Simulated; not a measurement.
# TiO2 (Pbcn): H_O, q = −1, part 2 of 2

Wanted: the geometry of H_O at charge −1 in TiO2 (Pbcn), and the states that it brings. We take a cell of 96 host atoms with 1 O taken out and 1 H put in.

Plane-wave PAW DFT, r2SCAN and PBEsol; relaxation and single points of a defect supercell at fixed charge in a uniform background.

So far: Set-up; Relaxing the atoms, r2SCAN.

**3. Levels and charges at this geometry**

Level of this step: plane-wave PAW DFT, r2SCAN; single point of a charged defect supercell on the structure relaxed with r2SCAN; PAW set soft_1.

Defect states can disperse in a cell of this size, so the energy is taken again at a 2×2×2 shifted mesh, on the relaxed structure. This run also reports how far each state near the gap is spread.

The sampling is now a 2×2×2 shifted mesh.

Input file qm1.point/input.yaml:

```yaml
crystal:
  checkpoint: "../qm1.relax.run"
  host: checkpoint
total_charge: -1
basis:
  ecutwfc: 500
  xc_grid: 2
hamiltonian:
  xc: r2scan
  pseudopotentials: { kind: paw, paw: { folder: soft_1 } }
kpoints:
  mp_grid: { grid: [2, 2, 2], shift: [0.5, 0.5, 0.5] }
scf:
  occupations: { method: fermi_dirac, width: 0.01 }
  max_iter: 80
output:
  forces: true
  eigenvalues: true
  charged_corrections:
    epsilon: [8.12, 6.56, 7.66]
    static_epsilon: [96.87, 32.6, 88.33]
    defect_position: [0.385565, 0.559081, 0.540417]
  eigenstates: { localisation: true }
  populations: true
  band_densities: [{ bands: [v1, v1] }, { bands: [c1, c1] }]
  write_density: true
  write_potential: true
  volumetric_format: npy
  elf: true
checkpoint:
  read: "../qm1.relax.run"
  write: "../qm1.point.run"
  compress: false
  write_wavefunctions: false
  write_every: 100000
```

Run with:

```
dft run input.yaml --threads 4 --pin off --max-ram 15073MiB --backend cpu --events-out ev --progress --plain --runs-dir out
```

Numbers of over 12 decimals in the logs are rounded to 6 here.

Log:

```text
[...]
crystal.checkpoint: the structure is that of <dir>, a `relax` run, at its step 9: its result, under r2scan at a charge of -1 e; 96 atoms read, 0 with a starting moment; crystal.structure_sha256 for this input is
[...]
Crystal: 96 atoms, lattice volume = 981.528 Å³
Basis set: ecut = 500 eV, 24899 PW (Γ), exchange–correlation on 144×162×144 points (8 copies of the dense FFT grid, shifted against one another)
Bands: 478, of which v1, the nominal top of the filled ones, is band 382 counted from 1 (381 counted from 0)
Symmetry: 1 space group operations
[...]
k-points: 4 of 8 (time reversal used)
[...]
Stability of the state it starts from, as read at its close in the unpolarized treatment: not read negative (Ritz values of 1 − χ₀K, real part plus size of imaginary part, from 1.1 to 1.2, by its mixing steps under no symmetry)
[...]
SCF iter  15: F=-116115.307304 eV  HF=-116115.307304 eV  |F-HF|=1.27e-8  |Δ(HF+E_count)|=   1.05e-8  Δρ=8.88e-7  dr2=1.43e-8  dr2_τ=3.59e-10  ethr=1.31e-11  ⟨swp⟩=7.0  Hψ=8951  notcnv=0
SCF 1 converged in 15 iterations: F = -116115.307304 eV  dr2 = 1.43e-8
[...]
SCF converged after 15 iterations
Free energy (F): -116115.307304 eV
[...]
Internal energy: -116115.289275 eV  (E = F + TS)
E sigma→0 (E₀):  -116115.298290 eV
Entropy (-TS):   -0.018029 eV (-0.188 meV/atom)
Fermi energy:    11.673963 eV
[...]
--- Forces (eV/Å), atoms counted from 1 ---
  atom   1  Ti    -0.03535381     0.06073409    -0.03466123
  atom   2  Ti     0.05197592     0.08567853     0.00787455
  [... 4 atoms left out ...]
  atom   7  O      0.04504044     0.01776225     0.01473428
  [... 9 atoms left out ...]
  atom  17  O     -0.01331082    -0.01322905     0.01842793
  [... 1 atom left out ...]
  atom  19  O      0.00835581    -0.00187775    -0.01425526
  [... 19 atoms left out ...]
  atom  39  Ti    -0.00401159     0.04189519    -0.03160131
  [... 1 atom left out ...]
  atom  41  O      0.01493579     0.00407467     0.03795610
  [... 5 atoms left out ...]
  atom  47  H      0.01574440    -0.02987393    -0.00882474
  [... 6 atoms left out ...]
  atom  54  O     -0.01640542    -0.01291197     0.08827469
  [... 7 atoms left out ...]
  atom  62  Ti    -0.00159355     0.02646011    -0.02958134
  [... 13 atoms left out ...]
  atom  76  Ti    -0.03972567     0.13356537    -0.01198374
  [... 17 atoms left out ...]
  atom  94  O     -0.02954582    -0.03937279    -0.01218269
  [... 2 atoms left out ...]
  max |Σ_I F_I| component: 5.75e-3 eV/Å
[...]
F Makov-Payne    = n/a  (the rows are of the electrons' constant alone; dft place-levels tells what screens the charge)
[...]
--- Band table (eV) ---
[...]
[... further k-points left out ...]
--- Löwdin populations: 96 sites ---
  site symbol       q [e]
     0     Ti     10.5349
     1     Ti     10.5300
  [... 4 atoms left out ...]
     6      O      6.7200
  [... 9 atoms left out ...]
    16      O      6.7232
  [... 1 atom left out ...]
    18      O      6.7169
  [... 19 atoms left out ...]
    38     Ti     10.5824
  [... 1 atom left out ...]
    40      O      6.7186
  [... 5 atoms left out ...]
    46      H      1.3945
  [... 6 atoms left out ...]
    53      O      6.7256
  [... 7 atoms left out ...]
    61     Ti     10.5764
  [... 13 atoms left out ...]
    75     Ti     10.5914
  [... 17 atoms left out ...]
    93      O      6.7265
  [... 2 atoms left out ...]
  spilling = 0.003234 (of n_electrons = 764.000000)
--- Band densities, each state counted as filled ---
  window                                       electrons  max residual (eV)  cut levels
  bands: [v1, v1]                               2.000000             1.5e-9           0
  bands: [c1, c1]                               2.000000             1.6e-7           0
```

Run time: 5.8 min. Hardware: 4 threads of Arm Neoverse V2, shared host; peak memory 9.4 GiB.

The column dr2 measures how far the density is from self-consistency, as an energy; F and HF (Harris–Foulkes) agree once it is small.

Under r2SCAN at a 2×2×2 shifted mesh the largest force component on this structure is 0.13 eV/Å, so it isn't at rest in these settings.

From eigenstates.tsv, first k-point; energies on the run's zero. The participation number counts the atoms that a state is spread over, of 96; bands count from 0.

```tsv
spin	band	energy (eV)	occupation	participation	largest share on	share
both	376	8.277	2.00	44.5	O33	0.07
both	377	8.289	2.00	49.8	O35	0.04
both	378	8.302	2.00	38.8	O30	0.08
both	379	8.370	2.00	26.6	H47	0.13
both	380	8.392	2.00	60.9	H47	0.03
both	381	11.632	1.97	33.0	Ti39	0.07
both	382	11.713	0.04	35.3	Ti73	0.05
both	383	11.720	0.02	32.5	Ti74	0.06
both	384	11.730	0.01	39.3	Ti75	0.05
both	385	11.747	0.00	38.7	Ti15	0.06
both	386	11.776	0.00	40.4	Ti49	0.05
```

Valence electrons by atom (Löwdin), nearest atoms first, with the excess over far atoms of the same element, which can also hold differences between inequivalent host sites (the log counts sites from 0):

```tsv
atom	distance from the centre (Å)	electrons	excess
H47	0.04	1.395	-
Ti76	2.03	10.591	0.065
Ti39	2.07	10.582	0.056
Ti62	2.14	10.576	0.050
O54	2.56	6.726	0.009
O94	2.61	6.726	0.010
O17	2.73	6.723	0.007
O41	2.74	6.719	0.002
```

Valence density in the ac plane at fractional y = 0.559, through the centre, with atoms of Ti and O and H within 0.45 Å of it. It is the smooth field of the valence electrons, not physical close to the nuclei.

Values in e/Å³, 13 rows by 16 columns, each cell a mean:
```
1.4 0.3 0.1 0.1 0.1 0.4 0.9 1.2 1.3 0.3 0.1 0.1 0.1 0.4 0.9 1.2
6.3 1.1 0.1 0.0 0.0 0.1 0.4 4.3 6.1 1.0 0.1 0.0 0.0 0.1 0.4 4.3
1.4 0.9 0.7 0.2 0.1 0.1 0.2 0.9 1.4 0.9 0.6 0.1 0.1 0.1 0.2 0.9
0.7 4.5 4.6 0.7 0.1 0.1 0.1 0.1 0.8 4.8 4.2 0.6 0.1 0.1 0.1 0.1
0.3 1.5 1.6 0.4 0.1 0.1 0.1 0.1 0.4 1.8 1.6 0.4 0.2 0.3 0.4 0.2
0.2 0.1 0.1 0.1 0.1 0.4 0.9 0.3 0.1 0.1 0.1 0.1 0.3 2.6 5.1 1.3
0.3 0.1 0.1 0.1 0.1 0.3 0.6 0.3 0.2 0.1 0.1 0.1 0.2 1.5 3.1 1.0
4.5 0.8 0.1 0.0 0.0 0.1 0.2 2.4 4.4 1.0 0.1 0.1 0.0 0.1 0.4 3.2
4.3 0.9 0.2 0.1 0.0 0.1 0.3 3.0 5.5 1.3 0.2 0.1 0.0 0.1 0.3 3.1
0.6 2.6 2.5 0.4 0.1 0.1 0.1 0.2 0.7 2.5 2.5 0.4 0.1 0.1 0.1 0.2
0.6 3.8 3.9 0.7 0.1 0.1 0.1 0.1 0.6 3.8 4.0 0.7 0.1 0.1 0.1 0.1
0.2 0.4 0.4 0.2 0.2 1.1 2.0 0.6 0.2 0.4 0.4 0.2 0.2 1.0 2.0 0.6
0.2 0.1 0.1 0.1 0.3 2.7 5.9 1.6 0.2 0.1 0.1 0.1 0.3 2.7 5.9 1.6
```
Columns run along a (9.1 Å), rows up along c (9.8 Å). Atoms in or near the plane, at fractional coordinates: Ti at (0.00, 0.38), O at (0.11, 0.21), O at (0.39, 0.04), Ti at (0.00, 0.88), O at (0.12, 0.71), H at (0.39, 0.54), Ti at (0.51, 0.37), O at (0.62, 0.21), O at (0.89, 0.04), Ti at (0.50, 0.87), O at (0.61, 0.71), O at (0.89, 0.54).

ELF in the ac plane at fractional y = 0.559, through the centre, with atoms of Ti and O and H within 0.45 Å of it. It is the smooth field of the valence electrons, not physical close to the nuclei.

Values in units of 1e-1, 13 rows by 16 columns, each cell a mean:
```
3.5 1.1 0.7 0.3 1.4 5.1 5.2 3.8 3.3 1.0 0.6 0.3 1.4 5.1 5.2 3.8
7.4 3.4 0.5 0.2 0.1 0.4 1.4 7.0 7.4 3.2 0.4 0.2 0.1 0.4 1.3 6.9
3.6 4.5 5.7 2.9 0.3 0.6 0.8 2.5 3.7 4.4 5.4 2.4 0.3 0.5 0.7 2.4
5.9 6.7 6.8 6.7 1.0 0.4 0.5 0.9 6.3 6.5 7.0 6.2 0.8 0.3 0.4 0.7
3.3 7.1 7.2 3.9 0.7 3.0 4.4 1.7 4.5 7.3 7.1 3.1 0.7 3.3 4.7 2.3
1.6 1.0 1.1 0.4 2.8 9.3 9.9 7.8 1.1 1.3 1.1 0.4 3.6 7.5 6.3 7.3
1.3 0.5 0.6 0.3 2.2 8.5 8.7 5.0 1.0 0.6 0.6 0.4 3.3 7.4 7.0 5.3
6.5 2.5 0.5 0.3 0.2 1.1 1.4 5.4 6.3 2.8 0.5 0.3 0.4 1.8 2.1 5.5
6.3 2.8 2.1 0.8 0.2 0.5 0.9 5.8 6.7 3.4 2.0 0.8 0.2 0.5 1.1 5.8
3.8 6.9 7.5 5.4 0.7 0.5 0.6 0.7 3.6 6.6 7.5 5.5 0.7 0.5 0.6 0.6
5.6 7.0 7.0 5.5 0.7 0.8 1.3 0.8 5.5 7.0 7.0 5.9 0.8 0.8 1.3 0.8
1.6 4.0 4.1 1.2 1.6 6.2 7.2 5.4 1.6 4.0 4.2 1.3 1.7 6.2 7.2 5.3
1.9 0.4 0.4 0.4 4.2 7.7 5.8 7.5 1.9 0.4 0.4 0.4 4.3 7.7 5.8 7.5
```
Columns run along a (9.1 Å), rows up along c (9.8 Å). Atoms in or near the plane, at fractional coordinates: Ti at (0.00, 0.38), O at (0.11, 0.21), O at (0.39, 0.04), Ti at (0.00, 0.88), O at (0.12, 0.71), H at (0.39, 0.54), Ti at (0.51, 0.37), O at (0.62, 0.21), O at (0.89, 0.04), Ti at (0.50, 0.87), O at (0.61, 0.71), O at (0.89, 0.54).

Electrostatic potential energy in the ac plane at fractional y = 0.559, through the centre, with atoms of Ti and O and H within 0.45 Å of it. With pseudopotentials it is smooth inside the atoms' cores, unlike the true potential.

Values in eV, 13 rows by 16 columns, each cell a mean:
```
-13   2  13  15  15  12   1  -8 -12   3  13  15  15  12   1  -9
-32 -12  10  15  15  13  -1 -29 -32 -11  11  15  15  13   0 -28
-11  -2   7  15  15  14   8  -8 -11  -1   9  15  15  14   8  -7
  7 -25 -24   8  13  14  13  12   5 -26 -22   9  12  13  13  12
 13  -2  -3   9  10  12  13  13  12  -4  -3   8   7  10  11  13
 13  14  13  12  11   7  -7  11  13  14  13  10   9 -12 -26   0
  4  10  14  15  14  11   3   7   5  10  14  14  14  -1 -14  -1
-28  -7  11  15  15  13   4 -20 -27  -9  10  15  15  13   2 -24
-28  -7  11  15  15  14   4 -24 -30 -12  10  15  15  13   2 -24
  3 -12 -10  12  14  14  12   5   1 -13 -10  12  14  14  12   6
  9 -20 -20   6   9  12  13  13   9 -20 -21   6  10  12  13  13
 13  12  10   8   7   2  -6   9  13  12  10   9   8   2  -6   9
 11  13  13  13  12 -13 -30  -4  11  13  14  13  12 -13 -30  -4
```
Columns run along a (9.1 Å; values clipped at the 3rd and 97th percentile), rows up along c (9.8 Å). Atoms in or near the plane, at fractional coordinates: Ti at (0.00, 0.38), O at (0.11, 0.21), O at (0.39, 0.04), Ti at (0.00, 0.88), O at (0.12, 0.71), H at (0.39, 0.54), Ti at (0.51, 0.37), O at (0.62, 0.21), O at (0.89, 0.04), Ti at (0.50, 0.87), O at (0.61, 0.71), O at (0.89, 0.54).

**4. Levels and charges at this geometry, PBEsol**

PBEsol on the same structure is run to see how far the result rests on the functional, though not on the errors that semilocal functionals share; the sampling changes too, to one point at (¼, ¼, ¼), so differences hold both changes. This run also reports how far each state near the gap is spread.

The sampling is now one point at (¼, ¼, ¼).

Input file qm1.pbesol/input.yaml:

```yaml
crystal:
  checkpoint: "../qm1.relax.run"
  host: checkpoint
total_charge: -1
basis:
  ecutwfc: 420
  xc_grid: 2
hamiltonian:
  xc: pbesol
  pseudopotentials: { kind: paw, paw: { folder: soft_1 }, xc_functional: pbe }
kpoints:
  mp_grid: { grid: [1, 1, 1], shift: [0.25, 0.25, 0.25] }
scf:
  occupations: { method: fermi_dirac, width: 0.01 }
  max_iter: 80
output:
  forces: true
  eigenvalues: true
  charged_corrections:
    epsilon: [8.12, 6.56, 7.66]
    static_epsilon: [96.87, 32.6, 88.33]
    defect_position: [0.385565, 0.559081, 0.540417]
  eigenstates: { localisation: true }
  populations: true
  band_densities: [{ bands: [v1, v1] }, { bands: [c1, c1] }]
  write_density: true
  write_potential: true
  volumetric_format: npy
  elf: true
checkpoint:
  write: "../qm1.pbesol.run"
  compress: false
  write_wavefunctions: false
  write_every: 100000
```

Log:

```text
[...]
Crystal: 96 atoms, lattice volume = 981.528 Å³
Basis set: ecut = 420 eV, 19195 PW (Γ), exchange–correlation on 128×150×144 points (8 copies of the dense FFT grid, shifted against one another)
Bands: 478, of which v1, the nominal top of the filled ones, is band 382 counted from 1 (381 counted from 0)
Symmetry: 1 space group operations
[...]
k-points: 1
[...]
SCF iter   1: F=—  HF=-114638.414377 eV  |F-HF|=—  |Δ(HF+E_count)|=         —  Δρ=5.67e-2  dr2=3.91e1  ethr=3.10e-3  ⟨swp⟩=4.0  Hψ=1455  notcnv=0  defer=3
[...]
SCF iter  11: F=-114636.046927 eV  HF=-114636.046927 eV  |F-HF|=4.58e-9  |Δ(HF+E_count)|=   3.66e-8  Δρ=1.10e-6  dr2=1.44e-8  ethr=1.31e-11  ⟨swp⟩=14.0  Hψ=2887  notcnv=0
SCF 1 converged in 11 iterations: F = -114636.046927 eV  dr2 = 1.44e-8
[...]
SCF converged after 11 iterations
Free energy (F): -114636.046927 eV
[...]
max |Σ_I F_I| component: 1.32e-5 eV/Å
[...]
--- Band table (eV) ---
[...]
--- Löwdin populations: 96 sites ---
  site symbol       q [e]
     0     Ti     10.6504
     1     Ti     10.6443
[...]
6      O      6.6601
[...]
16      O      6.6639
  [... 1 atom left out ...]
    18      O      6.6586
[...]
38     Ti     10.6982
  [... 1 atom left out ...]
    40      O      6.6591
[...]
46      H      1.3557
[...]
53      O      6.6664
  [... 7 atoms left out ...]
    61     Ti     10.6916
  [... 13 atoms left out ...]
    75     Ti     10.7023
  [... 17 atoms left out ...]
    93      O      6.6667
  [... 2 atoms left out ...]
  spilling = 0.003309 (of n_electrons = 764.000000)
--- Band densities, each state counted as filled ---
  window                                       electrons  max residual (eV)  cut levels
  bands: [v1, v1]                               2.000000            8.7e-10           0
  bands: [c1, c1]                               2.000000             2.7e-8           0
[key lines of the parts left out:]
Fermi energy:    11.509417 eV
```

Run time: 64 s. Hardware: 4 threads; peak memory 2.5 GiB; 3.9 min of CPU time.

Under PBEsol at one point at (¼, ¼, ¼) the largest force component on this structure is 0.14 eV/Å, so it isn't at rest in these settings.

ELF in the ac plane at fractional y = 0.559, through the centre, with atoms of Ti and O and H within 0.45 Å of it. It is the smooth field of the valence electrons, not physical close to the nuclei.

Ten even steps from '0' (0.11 × 1e-1) to '9' (9.98 × 1e-1), each cell a mean:
```
1000000367631000000157752
6410000022136520000012225
7720000000267750000000047
7520000000167630000000037
3235420000023324530000002
2677751000001477762000000
5755772000003774774000000
4766761000002776772000100
1577630035411477740024541
1123200389961123200157775
2000000699994000000476477
1000000599983000000477676
1000000268631000000157752
6410000011146520000012225
7720000000167751000000047
7510000000167751000000047
3235420000024334530000013
2677751000001367773000000
5755772000002774684000000
4776751000001676773000000
1577620035530367741024541
1122100377773013210157775
2000001675575100000376477
2000001676674000000377676
```
Columns run along a (9.1 Å), rows up along c (9.8 Å). Atoms in or near the plane, at fractional coordinates: Ti at (0.00, 0.38), O at (0.11, 0.21), O at (0.39, 0.04), Ti at (0.00, 0.88), O at (0.12, 0.71), H at (0.39, 0.54), Ti at (0.51, 0.37), O at (0.62, 0.21), O at (0.89, 0.04), Ti at (0.50, 0.87), O at (0.61, 0.71), O at (0.89, 0.54).

From the caveats of place-levels on the r2SCAN run of this state at a 2×2×2 shifted mesh, each cut to its opening words:

- charge −1: it parts from the run at its places by a charge that spreads by about 4.1 Å along one vector (1.7 Å or more is wide), by its potential at epsilon [8.12, 6.56, [...]

**5. Results**

* charge: −1
* total moment: none, the run has no spin polarisation
* energy over the lowest state of this charge, uncorrected: 0.12 eV
* energy gained in the first finished relaxation of this state as set up: 2.01 eV, from the randomly displaced start
* largest displacement from the ideal sites (r2SCAN): 0.21 Å
* neighbours of H47 (r2SCAN): Ti 2.03, Ti 2.05, Ti 2.16, O 2.57, O 2.60, O 2.70, O 2.76 Å
* move of H47 off its site: 0.04 Å
* states at the filling edge (r2SCAN, 2×2×2 shifted mesh): filled in part
* states at the filling edge (PBEsol, one point at (¼, ¼, ¼)): filled in part

In words: At charge −1 the cell relaxes by 2.01 eV from its start (a figure that depends in part on that start) in its first finished relaxation; after the last one (r2SCAN) atoms stand up to 0.21 Å from the ideal sites. place-levels (r2SCAN) holds charge −1 at 2 μB (lowest) and 0 μB (0.11 eV over the lowest), and puts (0/−1) at 3.02 eV (no change of the lowest state) above the valence top, with a gap of 3.05 eV. Another run of this charge, with another spin or start, lies 0.12 eV lower under r2SCAN at a 2×2×2 shifted mesh, a margin that sampling or further relaxation can turn. The energy fell by 2.013 eV from the randomly displaced start; against the sites as typed, Ti39 ends farthest off, by 0.21 Å, once the mean shift is taken out. Under r2SCAN at a 2×2×2 shifted mesh the largest force component on this structure is 0.13 eV/Å, so it isn't at rest in these settings. Under r2SCAN at a 2×2×2 shifted mesh, some levels at the filling edge are filled in part, under a smearing of 0.01 eV. Under PBEsol at one point at (¼, ¼, ¼), some levels at the filling edge are filled in part, under a smearing of 0.01 eV. Under PBEsol at one point at (¼, ¼, ¼), the place-levels run that reads this state adds a band-filling term of -0.04 eV, which it does where it finds carriers beyond a band edge of the host. What this leaves open (r2SCAN results): r2SCAN makes the gap too small and tends to spread out bound carriers; force components of up to 0.13 eV/Å remain in a run at the final settings.

[Logs are printed without paths, hosts, clocks, repeated set-up lines and the standing remarks that a program may print on its own settings, such as how far it seeks lower states.]

[Hosts, paths, dates, database ids (printed as entryN), source tags and the programs' standing remarks are cut or masked in the printed files.]

[A defect's name tells the site on which it was built; relaxed atoms can leave that site.]

[For some hosts the program warned that the k-mesh of the response run may be too coarse for force constants and the static dielectric constant; such warnings are not shown here.]
